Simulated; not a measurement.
## V_Si (0) in a 48-atom cell of ThSiO4 (I4_1/amd)

Aim: the structure, spin and electronic states of V_Si in ThSiO4 (I4_1/amd) with charge 0. The model is a cell of 48 host atoms with 1 Si taken out.

Method: plane-wave PAW DFT, PBEsol; relaxation and single points of a defect supercell.

### 1. Starting point

The cell holds 47 atoms: 8 Th, 7 Si and 32 O. Cell: a = 9.515 Å, b = 9.515 Å, c = 10.083 Å, α = 58.0°, β = 58.0°, γ = 64.0°. It derives from ThSiO4 (space group I4_1/amd). Nearest the centre at fractional (0.500, 0.500, 0.500): O30 at 1.64 Å, O17 at 1.64 Å, O46 at 1.64 Å, O33 at 1.64 Å, Th4 at 3.15 Å, Th2 at 3.15 Å, O37 at 3.49 Å, O40 at 3.49 Å.

Known beforehand: the electronic dielectric constant, (3.70, 3.70, 3.93), and the static one, (13.47, 13.47, 11.97), from a response run on this crystal (DFPT, PBEsol) at that run's own cell.

The cell's shortest repeat is 9.5 Å.

### 2. Geometry, PBEsol

Random displacements of about 0.05 Å break the site symmetry at the start, so that the relaxation can reach a distorted minimum if there is one. Forces are taken at the zone centre alone.

A first try with fixed occupations did not converge (80 cycles in all, 12 s). This run has a Fermi–Dirac width of 0.01 eV.

The input, q0.relax_smeared/input.yaml:

```yaml
crystal:
  lattice:
    - [0.0, 7.12975487, 6.30160584]
    - [7.12975487, 0.0, 6.30160584]
    - [7.12975487, 7.12975487, 0.0]
  atoms:
    - { symbol: Th, position: [0.0, 0.0, 0.5] }
    - { symbol: Th, position: [0.25, 0.25, 0.75] }
    - { symbol: Th, position: [0.5, 0.5, 0.0] }
    - { symbol: Th, position: [0.75, 0.75, 0.25] }
    - { symbol: Th, position: [0.125, 0.625, 0.375] }
    - { symbol: Th, position: [0.375, 0.875, 0.625] }
    - { symbol: Th, position: [0.625, 0.125, 0.875] }
    - { symbol: Th, position: [0.875, 0.375, 0.125] }
    - { symbol: Si, position: [0.0, 0.0, 0.0] }
    - { symbol: Si, position: [0.25, 0.25, 0.25] }
    - { symbol: Si, position: [0.75, 0.75, 0.75] }
    - { symbol: Si, position: [0.125, 0.625, 0.875] }
    - { symbol: Si, position: [0.375, 0.875, 0.125] }
    - { symbol: Si, position: [0.625, 0.125, 0.375] }
    - { symbol: Si, position: [0.875, 0.375, 0.625] }
    - { symbol: O, position: [0.24484005, 0.42207044, 0.25515995] }
    - { symbol: O, position: [0.49484005, 0.67207044, 0.50515995] }
    - { symbol: O, position: [0.74484005, 0.92207044, 0.75515995] }
    - { symbol: O, position: [0.99484005, 0.17207044, 0.00515995] }
    - { symbol: O, position: [0.11984005, 0.79707044, 0.70292956] }
    - { symbol: O, position: [0.36984005, 0.04707044, 0.95292956] }
    - { symbol: O, position: [0.61984005, 0.29707044, 0.20292956] }
    - { symbol: O, position: [0.86984005, 0.54707044, 0.45292956] }
    - { symbol: O, position: [0.04707044, 0.36984005, 0.63015995] }
    - { symbol: O, position: [0.29707044, 0.61984005, 0.88015995] }
    - { symbol: O, position: [0.54707044, 0.86984005, 0.13015995] }
    - { symbol: O, position: [0.79707044, 0.11984005, 0.38015995] }
    - { symbol: O, position: [0.17207044, 0.99484005, 0.82792956] }
    - { symbol: O, position: [0.42207044, 0.24484005, 0.07792956] }
    - { symbol: O, position: [0.67207044, 0.49484005, 0.32792956] }
    - { symbol: O, position: [0.92207044, 0.74484005, 0.57792956] }
    - { symbol: O, position: [0.07792956, 0.25515995, 0.24484005] }
    - { symbol: O, position: [0.32792956, 0.50515995, 0.49484005] }
    - { symbol: O, position: [0.57792956, 0.75515995, 0.74484005] }
    - { symbol: O, position: [0.82792956, 0.00515995, 0.99484005] }
    - { symbol: O, position: [0.20292956, 0.88015995, 0.29707044] }
    - { symbol: O, position: [0.45292956, 0.13015995, 0.54707044] }
    - { symbol: O, position: [0.70292956, 0.38015995, 0.79707044] }
    - { symbol: O, position: [0.95292956, 0.63015995, 0.04707044] }
    - { symbol: O, position: [0.13015995, 0.45292956, 0.86984005] }
    - { symbol: O, position: [0.38015995, 0.70292956, 0.11984005] }
    - { symbol: O, position: [0.63015995, 0.95292956, 0.36984005] }
    - { symbol: O, position: [0.88015995, 0.20292956, 0.61984005] }
    - { symbol: O, position: [0.00515995, 0.82792956, 0.17207044] }
    - { symbol: O, position: [0.25515995, 0.07792956, 0.42207044] }
    - { symbol: O, position: [0.50515995, 0.32792956, 0.67207044] }
    - { symbol: O, position: [0.75515995, 0.57792956, 0.92207044] }
  host:
    repeats: [1, 1, 1]
    atoms:
      - { symbol: Th, position: [0.0, 0.0, 0.5] }
      - { symbol: Th, position: [0.25, 0.25, 0.75] }
      # ... 46 more atoms of the perfect host
basis:
  ecutwfc: 420
  xc_grid: 2
hamiltonian:
  xc: pbesol
kpoints:
  mp_grid: { grid: [1, 1, 1] }
scf:
  occupations: { method: fermi_dirac, width: 0.01 }
  max_iter: 80
output:
  forces: true
  charged_corrections:
    epsilon: [3.7, 3.7, 3.93]
    static_epsilon: [13.47, 13.47, 11.97]
    defect_position: [0.5, 0.5, 0.5]
relax:
  f_tol: 0.02
  max_steps: 80
  random_displacement: { amplitude: 0.05, seed: 458 }
checkpoint:
  write: "../q0.relax_smeared.run"
  compress: false
  write_wavefunctions: true
  write_every: 100000
```

Launch:

```sh
$ dft run input.yaml --threads 4 --pin off --max-ram 7536MiB --backend cpu --events-out ev --progress --plain --runs-dir out
```

Numbers of over 12 decimals in the logs are rounded to 6 here.

The program printed:

```text
[... repeated set-up lines and file paths are left out, and long positions are rounded to six places ...]
Engine: dft, aarch64-unknown-linux-gnu
Pseudopotentials: kind: paw
Pseudopotential: Th, paw, valence charge 12, recommended cutoff 420 eV (normal), Th.paw
Pseudopotential: Si, paw, valence charge 4, recommended cutoff 420 eV (normal), Si.paw
Pseudopotential: O, paw, valence charge 6, recommended cutoff 420 eV (normal), O.paw
Functional definition: PBEsol
  exchange = pbesol_x
  correlation = pbesol_c
Crystal: 47 atoms, lattice volume = 640.664 Å³
Basis set: ecut = 420 eV, 12505 PW (Γ), exchange–correlation on 128×128×144 points (8 copies of the dense FFT grid, shifted against one another)
Bands: 205, of which v1, the nominal top of the filled ones, is band 158 counted from 1 (157 counted from 0)
Symmetry: 1 space group operations
k-points: 1
Non-local potential: Th, projectors of the file, l = 0: 3, l = 1: 2, l = 2: 2, l = 3: 3
Non-local potential: Si, projectors of the file, l = 0: 2, l = 1: 2, l = 2: 2
Non-local potential: O, projectors of the file, l = 0: 2, l = 1: 2, l = 2: 1
PAW form: soft (Blöchl's): semilocal exchange-correlation on the pseudo side does not see the compensation charge
PAW frozen core: Th, regenerated for the run's functional, and the local potential with it (the file was generated under x = pbe(κ = 0.804, μ = 0.219515), c = pbe(β = 0.066725))
PAW frozen core: Si, regenerated for the run's functional, and the local potential with it (the file was generated under x = pbe(κ = 0.804, μ = 0.219515), c = pbe(β = 0.066725))
PAW frozen core: O, regenerated for the run's functional, and the local potential with it (the file was generated under x = pbe(κ = 0.804, μ = 0.219515), c = pbe(β = 0.066725))
PAW one-centre angular grid: Th, 590 points (default); XC on 64 Gauss nodes
PAW one-centre angular grid: Si, 110 points (default); XC on 64 Gauss nodes
PAW one-centre angular grid: O, 110 points (default); XC on 64 Gauss nodes
Initial density: superposition of atomic densities (neutral atoms: chi_scale 0, normalization atom), corrected by the library's trained network
Initial wavefunctions: pseudopotential atomic-orbital guess
Functional: x = pbesol(κ = 0.804, μ = 0.123457), c = pbesol(β = 0.046)
SCF iter   1: F=—  HF=-126811.743439 eV  |F-HF|=—  |Δ(HF+E_count)|=         —  Δρ=2.62e-2  dr2=4.15e0  ethr=1.77e-3  ⟨swp⟩=7.0  Hψ=828  notcnv=0  defer=3
preconditioner: auto → LDOS  [insulator: Δε(μ)=0.099 eV  Ē_g=12.708 eV  σ=0.010 eV  W_gap=0.99  n_scr=160 (ndim 8)  ℏωp=25.4 eV  f_vac=0.034  D(μ)=3.00/eV (n_scr^D=12)  ε∞_Penn≈5.0  β→1.0]
SCF iter   2: F=—  HF=-126812.440695 eV  |F-HF|=—  |Δ(HF+E_count)|=   6.97e-1  Δρ=4.71e-2  dr2=8.58e0  ethr=1.31e-3  ⟨swp⟩=3.0  Hψ=399  notcnv=0  defer=38
SCF iter   3: F=—  HF=-126811.172029 eV  |F-HF|=—  |Δ(HF+E_count)|=    1.27e0  Δρ=2.43e-2  dr2=2.06e0  ethr=1.31e-3  ⟨swp⟩=3.0  Hψ=364  notcnv=0  defer=41
SCF iter   4: F=—  HF=-126811.107874 eV  |F-HF|=—  |Δ(HF+E_count)|=   6.42e-2  Δρ=1.93e-2  dr2=9.19e-1  ethr=6.52e-4  ⟨swp⟩=4.0  Hψ=269  notcnv=0  defer=41
SCF iter   5: F=—  HF=-126810.983645 eV  |F-HF|=—  |Δ(HF+E_count)|=   1.24e-1  Δρ=1.20e-2  dr2=3.81e-1  ethr=2.91e-4  ⟨swp⟩=2.0  Hψ=238  notcnv=0  defer=39
SCF iter   6: F=—  HF=-126810.944746 eV  |F-HF|=—  |Δ(HF+E_count)|=   3.89e-2  Δρ=1.25e-2  dr2=4.42e-1  ethr=1.21e-4  ⟨swp⟩=2.0  Hψ=180  notcnv=0  defer=39
SCF iter   7: F=—  HF=-126810.923556 eV  |F-HF|=—  |Δ(HF+E_count)|=   2.12e-2  Δρ=5.93e-3  dr2=1.75e-1  ethr=1.21e-4  ⟨swp⟩=2.0  Hψ=169  notcnv=0  defer=39
SCF iter   8: F=—  HF=-126810.921529 eV  |F-HF|=—  |Δ(HF+E_count)|=   2.03e-3  Δρ=2.90e-3  dr2=3.43e-2  ethr=5.54e-5  ⟨swp⟩=5.0  Hψ=407  notcnv=0  defer=38
SCF iter   9: F=—  HF=-126810.922232 eV  |F-HF|=—  |Δ(HF+E_count)|=   7.04e-4  Δρ=4.11e-3  dr2=4.95e-2  ethr=1.09e-5  ⟨swp⟩=2.0  Hψ=173  notcnv=0  defer=38
SCF iter  10: F=—  HF=-126810.920305 eV  |F-HF|=—  |Δ(HF+E_count)|=   1.93e-3  Δρ=1.78e-3  dr2=1.96e-2  ethr=1.09e-5  ⟨swp⟩=1.0  Hψ=167  notcnv=0  defer=38
SCF iter  11: F=—  HF=-126810.920058 eV  |F-HF|=—  |Δ(HF+E_count)|=   2.47e-4  Δρ=1.69e-3  dr2=1.07e-2  ethr=6.19e-6  ⟨swp⟩=1.0  Hψ=167  notcnv=0  defer=38
SCF iter  12: F=—  HF=-126810.919345 eV  |F-HF|=—  |Δ(HF+E_count)|=   7.13e-4  Δρ=6.09e-4  dr2=2.64e-3  ethr=3.38e-6  ⟨swp⟩=2.0  Hψ=173  notcnv=0  defer=38
SCF iter  13: F=—  HF=-126810.920291 eV  |F-HF|=—  |Δ(HF+E_count)|=   9.46e-4  Δρ=7.89e-4  dr2=2.51e-3  ethr=8.37e-7  ⟨swp⟩=2.0  Hψ=206  notcnv=0  defer=38
SCF iter  14: F=—  HF=-126810.920197 eV  |F-HF|=—  |Δ(HF+E_count)|=   9.39e-5  Δρ=4.04e-4  dr2=1.11e-3  ethr=7.93e-7  ⟨swp⟩=1.0  Hψ=167  notcnv=0  defer=38
SCF iter  15: F=—  HF=-126810.920165 eV  |F-HF|=—  |Δ(HF+E_count)|=   3.16e-5  Δρ=3.14e-4  dr2=8.36e-4  ethr=3.52e-7  ⟨swp⟩=1.0  Hψ=167  notcnv=0  defer=38
SCF iter  16: F=—  HF=-126810.920118 eV  |F-HF|=—  |Δ(HF+E_count)|=   4.77e-5  Δρ=3.19e-4  dr2=6.34e-4  ethr=2.65e-7  ⟨swp⟩=1.0  Hψ=167  notcnv=0  defer=38
SCF iter  17: F=—  HF=-126810.920110 eV  |F-HF|=—  |Δ(HF+E_count)|=   7.29e-6  Δρ=3.35e-4  dr2=5.76e-4  ethr=2.00e-7  ⟨swp⟩=1.0  Hψ=167  notcnv=0  defer=38
SCF iter  18: F=—  HF=-126810.920077 eV  |F-HF|=—  |Δ(HF+E_count)|=   3.38e-5  Δρ=2.15e-4  dr2=2.84e-4  ethr=1.82e-7  ⟨swp⟩=1.0  Hψ=167  notcnv=0  defer=38
SCF iter  19: F=—  HF=-126810.920078 eV  |F-HF|=—  |Δ(HF+E_count)|=   1.10e-6  Δρ=1.59e-4  dr2=2.01e-4  ethr=8.99e-8  ⟨swp⟩=1.0  Hψ=167  notcnv=0  defer=38
SCF iter  20: F=—  HF=-126810.920079 eV  |F-HF|=—  |Δ(HF+E_count)|=   8.88e-7  Δρ=1.26e-4  dr2=1.37e-4  ethr=6.37e-8  ⟨swp⟩=1.0  Hψ=167  notcnv=0  defer=38
SCF iter  21: F=—  HF=-126810.920077 eV  |F-HF|=—  |Δ(HF+E_count)|=   1.48e-6  Δρ=1.26e-4  dr2=1.40e-4  ethr=4.33e-8  ⟨swp⟩=1.0  Hψ=167  notcnv=0  defer=38
SCF iter  22: F=—  HF=-126810.920076 eV  |F-HF|=—  |Δ(HF+E_count)|=   1.13e-6  Δρ=1.39e-4  dr2=1.02e-4  ethr=4.33e-8  ⟨swp⟩=1.0  Hψ=167  notcnv=0  defer=38
SCF iter  23: F=—  HF=-126810.920074 eV  |F-HF|=—  |Δ(HF+E_count)|=   1.68e-6  Δρ=1.10e-4  dr2=8.21e-5  ethr=3.22e-8  ⟨swp⟩=1.0  Hψ=205  notcnv=0  defer=38
SCF iter  24: F=—  HF=-126810.920074 eV  |F-HF|=—  |Δ(HF+E_count)|=   6.94e-7  Δρ=5.71e-5  dr2=3.64e-5  ethr=2.60e-8  ⟨swp⟩=1.0  Hψ=167  notcnv=0  defer=38
SCF iter  25: F=—  HF=-126810.920074 eV  |F-HF|=—  |Δ(HF+E_count)|=   1.26e-7  Δρ=5.16e-5  dr2=2.79e-5  ethr=1.15e-8  ⟨swp⟩=1.0  Hψ=167  notcnv=0  defer=38
SCF iter  26: F=—  HF=-126810.920073 eV  |F-HF|=—  |Δ(HF+E_count)|=   4.20e-7  Δρ=5.64e-5  dr2=2.28e-5  ethr=8.82e-9  ⟨swp⟩=1.0  Hψ=167  notcnv=0  defer=38
SCF iter  27: F=—  HF=-126810.920073 eV  |F-HF|=—  |Δ(HF+E_count)|=   2.73e-7  Δρ=4.06e-5  dr2=1.65e-5  ethr=7.22e-9  ⟨swp⟩=1.0  Hψ=167  notcnv=0  defer=38
SCF iter  28: F=—  HF=-126810.920073 eV  |F-HF|=—  |Δ(HF+E_count)|=   2.01e-7  Δρ=3.68e-5  dr2=1.27e-5  ethr=5.23e-9  ⟨swp⟩=1.0  Hψ=167  notcnv=0  defer=38
SCF iter  29: F=-126810.920066 eV  HF=-126810.920072 eV  |F-HF|=6.10e-6  |Δ(HF+E_count)|=   4.36e-7  Δρ=2.78e-5  dr2=6.62e-6  ethr=3.16e-9  ⟨swp⟩=3.0  Hψ=453  notcnv=0
SCF 1 converged in 29 iterations: F = -126810.920066 eV  dr2 = 6.62e-6
  greatest PAW one-centre occupation: 0.980 electrons in one spin orbital (limit 2), on the Th atom at site 4 (counted from 0), in its partial waves of l = 0
relax step   1: F+E_penalty+E_count = -126810.92006615 eV  Δ(F+E_penalty+E_count) = +0.000e0 eV  max|allowed force component| = 2.901e0 eV/Å  Δτ_max = 0.0000 Å  (29 SCF iters, dr2 threshold 1.00e-5 eV, accepted)
[... the SCF cycles and remarks between the steps are left out from here to the last step ...]
relax step   2: F+E_penalty+E_count = -126812.02632630 eV  Δ(F+E_penalty+E_count) = -1.106e0 eV  max|allowed force component| = 1.914e0 eV/Å  Δτ_max = 0.1974 Å  (17 SCF iters, dr2 threshold 1.00e-4 eV, accepted)
relax step   3: F+E_penalty+E_count = -126812.69631235 eV  Δ(F+E_penalty+E_count) = -6.700e-1 eV  max|allowed force component| = 7.554e-1 eV/Å  Δτ_max = 0.1221 Å  (9 SCF iters, dr2 threshold 1.00e-4 eV, accepted)
relax step   4: F+E_penalty+E_count = -126812.81639839 eV  Δ(F+E_penalty+E_count) = -1.201e-1 eV  max|allowed force component| = 2.234e-1 eV/Å  Δτ_max = 0.1042 Å  (7 SCF iters, dr2 threshold 8.89e-5 eV, accepted)
relax step   5: F+E_penalty+E_count = -126812.85290630 eV  Δ(F+E_penalty+E_count) = -3.651e-2 eV  max|allowed force component| = 6.793e-2 eV/Å  Δτ_max = 0.0566 Å  (12 SCF iters, dr2 threshold 4.37e-6 eV, accepted)
relax step   6: F+E_penalty+E_count = -126812.85628639 eV  Δ(F+E_penalty+E_count) = -3.380e-3 eV  max|allowed force component| = 2.863e-2 eV/Å  Δτ_max = 0.0124 Å  (12 SCF iters, dr2 threshold 4.04e-7 eV, accepted)
SCF iter   1: F=—  HF=-126812.855458 eV  |F-HF|=—  |Δ(HF+E_count)|=         —  Δρ=2.61e-4  dr2=4.46e-4  ethr=1.93e-6  ⟨swp⟩=4.0  Hψ=436  notcnv=0  defer=35
SCF iter   2: F=—  HF=-126812.855510 eV  |F-HF|=—  |Δ(HF+E_count)|=   5.16e-5  Δρ=4.81e-4  dr2=1.95e-3  ethr=1.41e-7  ⟨swp⟩=2.0  Hψ=334  notcnv=0  defer=35
SCF iter   3: F=—  HF=-126812.855413 eV  |F-HF|=—  |Δ(HF+E_count)|=   9.69e-5  Δρ=2.64e-4  dr2=5.78e-4  ethr=1.41e-7  ⟨swp⟩=2.0  Hψ=270  notcnv=0  defer=35
SCF iter   4: F=—  HF=-126812.855368 eV  |F-HF|=—  |Δ(HF+E_count)|=   4.49e-5  Δρ=1.26e-4  dr2=1.31e-4  ethr=1.41e-7  ⟨swp⟩=2.0  Hψ=179  notcnv=0  defer=35
SCF iter   5: F=—  HF=-126812.855413 eV  |F-HF|=—  |Δ(HF+E_count)|=   4.47e-5  Δρ=2.84e-5  dr2=4.66e-6  ethr=4.14e-8  ⟨swp⟩=2.0  Hψ=179  notcnv=0  defer=35
SCF iter   6: F=—  HF=-126812.856487 eV  |F-HF|=—  |Δ(HF+E_count)|=   1.07e-3  Δρ=1.85e-5  dr2=2.61e-6  ethr=1.48e-9  ⟨swp⟩=3.0  Hψ=253  notcnv=0  defer=35
SCF iter   7: F=—  HF=-126812.856487 eV  |F-HF|=—  |Δ(HF+E_count)|=   1.05e-8  Δρ=1.58e-5  dr2=2.00e-6  ethr=8.26e-10  ⟨swp⟩=2.0  Hψ=220  notcnv=0  defer=35
SCF iter   8: F=—  HF=-126812.856487 eV  |F-HF|=—  |Δ(HF+E_count)|=   7.00e-8  Δρ=7.63e-6  dr2=4.57e-7  ethr=6.34e-10  ⟨swp⟩=1.0  Hψ=170  notcnv=0  defer=35
SCF iter   9: F=—  HF=-126812.856487 eV  |F-HF|=—  |Δ(HF+E_count)|=   1.13e-8  Δρ=3.75e-6  dr2=1.16e-7  ethr=1.45e-10  ⟨swp⟩=1.0  Hψ=170  notcnv=0  defer=35
SCF iter  10: F=-126812.856487 eV  HF=-126812.856487 eV  |F-HF|=5.28e-8  |Δ(HF+E_count)|=   7.93e-9  Δρ=2.93e-6  dr2=7.07e-8  ethr=3.16e-11  ⟨swp⟩=4.0  Hψ=552  notcnv=0
SCF 7 converged in 10 iterations: F = -126812.856487 eV  dr2 = 7.07e-8
relax step   7: F+E_penalty+E_count = -126812.85648736 eV  Δ(F+E_penalty+E_count) = -2.010e-4 eV  max|allowed force component| = 3.221e-3 eV/Å  Δτ_max = 0.0025 Å  (10 SCF iters, accepted)
NSCF: frozen V_eff on 1 k-points
the band table was solved once a step of the walk had ended and its energy, with any forces and stress, was formed, with the checks that follow a solve (993 applications of the Hamiltonian). They found nothing against the state; [...]
SCF converged after 10 iterations
Free energy (F): -126812.856487 eV
Harris-Foulkes:  -126812.856487 eV  (|F-HF|=5.28e-8)
Internal energy: -126812.856194 eV  (E = F + TS)
E sigma→0 (E₀):  -126812.856341 eV
Entropy (-TS):   -0.000293 eV (-0.006 meV/atom)
Fermi energy:    7.196988 eV
--- Per-component energies (eV) ---
  E_band       = -516.509291
  E_kinetic    = 7773.904251
  E_local      = -15754.193599  (includes V_loc(G=0)·N_el)
  E_nonlocal   = 2987.443889
  E_hartree    = 5397.251382
  E_xc         = -5828.880529
  E_vxc        = -4774.736821  (∫ρ·V_xc dr)
  E_paw        = -103360.436748  (= ΣΔE_a)
  E_vpaw       = -1543.509368  (= ΣTr[D̂ρ^β])
  E_aug_tail   = 0.078353  (compensation charges beyond the density's cutoff)
  E_ewald      = -18030.471961
  E_core_change = 2.448767  (= ΣΔE_core)
  E_smearing   = -0.000293  (= −TS)
  E_closure    = 0.000000  (closes the sum)
  Σ components = -126812.856487   (vs F -126812.856487, Δ=0.00e0)
--- Forces (eV/Å), atoms counted from 1 ---
  atom   1  Th    -0.00005812     0.00057765    -0.00009666
  atom   2  Th     0.00055376     0.00007440    -0.00063911
  [... 1 atom left out ...]
  atom   4  Th     0.00020778    -0.00077336     0.00074958
  [... 12 atoms left out ...]
  atom  17  O      0.00074941    -0.00015012    -0.00083990
  [... 5 atoms left out ...]
  atom  23  O     -0.00025903     0.00002981    -0.00031961
  [... 2 atoms left out ...]
  atom  26  O      0.00038874    -0.00050633     0.00054217
  [... 3 atoms left out ...]
  atom  30  O     -0.00289034     0.00087532    -0.00031386
  [... 2 atoms left out ...]
  atom  33  O      0.00031220    -0.00105418     0.00115143
  [... 3 atoms left out ...]
  atom  37  O      0.00016329    -0.00022428     0.00092030
  [... 2 atoms left out ...]
  atom  40  O      0.00052953     0.00085004    -0.00107357
  [... 5 atoms left out ...]
  atom  46  O      0.00076410     0.00173680    -0.00021627
  [... 1 atom left out ...]
  max |Σ_I F_I| component: 1.72e-4 eV/Å
--- Band table (eV) ---
  k-point 0: bands = ["-29.1614", "-29.1534", "-29.0782", "-29.0605", [... 197 left out ...] "13.4767", "13.4768", "13.4846", "13.4893"]
--- Relaxed structure (7 steps of the walk, 7 accepted, 0 SCFs on fresh bases) ---
  F+E_penalty+E_count = -126812.85648736 eV   max|allowed force component| = 3.221e-3 eV/Å
  atoms:
    - { symbol: Th, position: [0.000377, -0.000264, 0.499575] }
    - { symbol: Th, position: [0.255348, 0.254706, 0.744685] }
    [... 1 atom left out ...]
    - { symbol: Th, position: [0.745395, 0.744774, 0.254645] }
    [... 12 atoms left out ...]
    - { symbol: O, position: [0.501192, 0.692271, 0.498803] }
    [... 5 atoms left out ...]
    - { symbol: O, position: [0.871563, 0.546200, 0.453106] }
    [... 2 atoms left out ...]
    - { symbol: O, position: [0.546952, 0.870808, 0.128439] }
    [... 3 atoms left out ...]
    - { symbol: O, position: [0.692782, 0.500652, 0.307142] }
    [... 2 atoms left out ...]
    - { symbol: O, position: [0.307948, 0.498829, 0.500457] }
    [... 3 atoms left out ...]
    - { symbol: O, position: [0.453831, 0.128608, 0.546140] }
    [... 2 atoms left out ...]
    - { symbol: O, position: [0.129177, 0.453315, 0.870711] }
    [... 5 atoms left out ...]
    - { symbol: O, position: [0.499594, 0.307183, 0.692090] }
    [... 1 atom left out ...]
```

Run time: 28 s. Hardware: 4 threads of Arm Neoverse V2, shared host; peak memory 0.72 GiB.

Relaxation path:

```
step  energy less that of the first step (eV)  largest force component (eV/Å)
   1                                   0.0000                          2.9006
   2                                  -1.1063                          1.9140
   3                                  -1.7762                          0.7554
   4                                  -1.8963                          0.2234
   5                                  -1.9328                          0.0679
   6                                  -1.9362                          0.0286
   7                                  -1.9364                          0.0032
```

The atoms that moved most (Å, from the sites as typed, ahead of the random displacement, the mean shift of all atoms taken out):

```
atom      dx      dy      dz  length
 O17   0.103   0.000   0.167   0.196
 O46  -0.001   0.103  -0.167   0.196
 O33   0.000  -0.102  -0.167   0.195
 O30  -0.102   0.000   0.166   0.195
 Th5   0.000   0.091  -0.023   0.094
 Th8   0.091   0.000   0.023   0.094
 Th7   0.000  -0.090  -0.023   0.093
 Th6  -0.090   0.000   0.023   0.093
```

The largest force component ends at 0.0032 eV/Å, within the tolerance of 0.02 eV/Å. The energy fell by 1.94 eV, counted from the randomly displaced start.

The atoms nearest to the centre after the run:

```
atom  distance (Å)
 O17         1.828
 O33         1.830
 O46         1.830
 O30         1.834
 Th2         3.087
 Th4         3.089
 O40         3.501
 O26         3.505
 O23         3.506
 O37         3.507
```

(Continued in part 2 of 2.)

[Logs are printed without paths, hosts, clocks, repeated set-up lines and the standing remarks that a program may print on its own settings, such as how far it seeks lower states.]

[Hosts, paths, dates, database ids (printed as entryN), source tags and the programs' standing remarks are cut or masked in the printed files.]

[A defect's name tells the site on which it was built; relaxed atoms can leave that site.]

[For some hosts the program warned that the k-mesh of the response run may be too coarse for force constants and the static dielectric constant; such warnings are not shown here.]
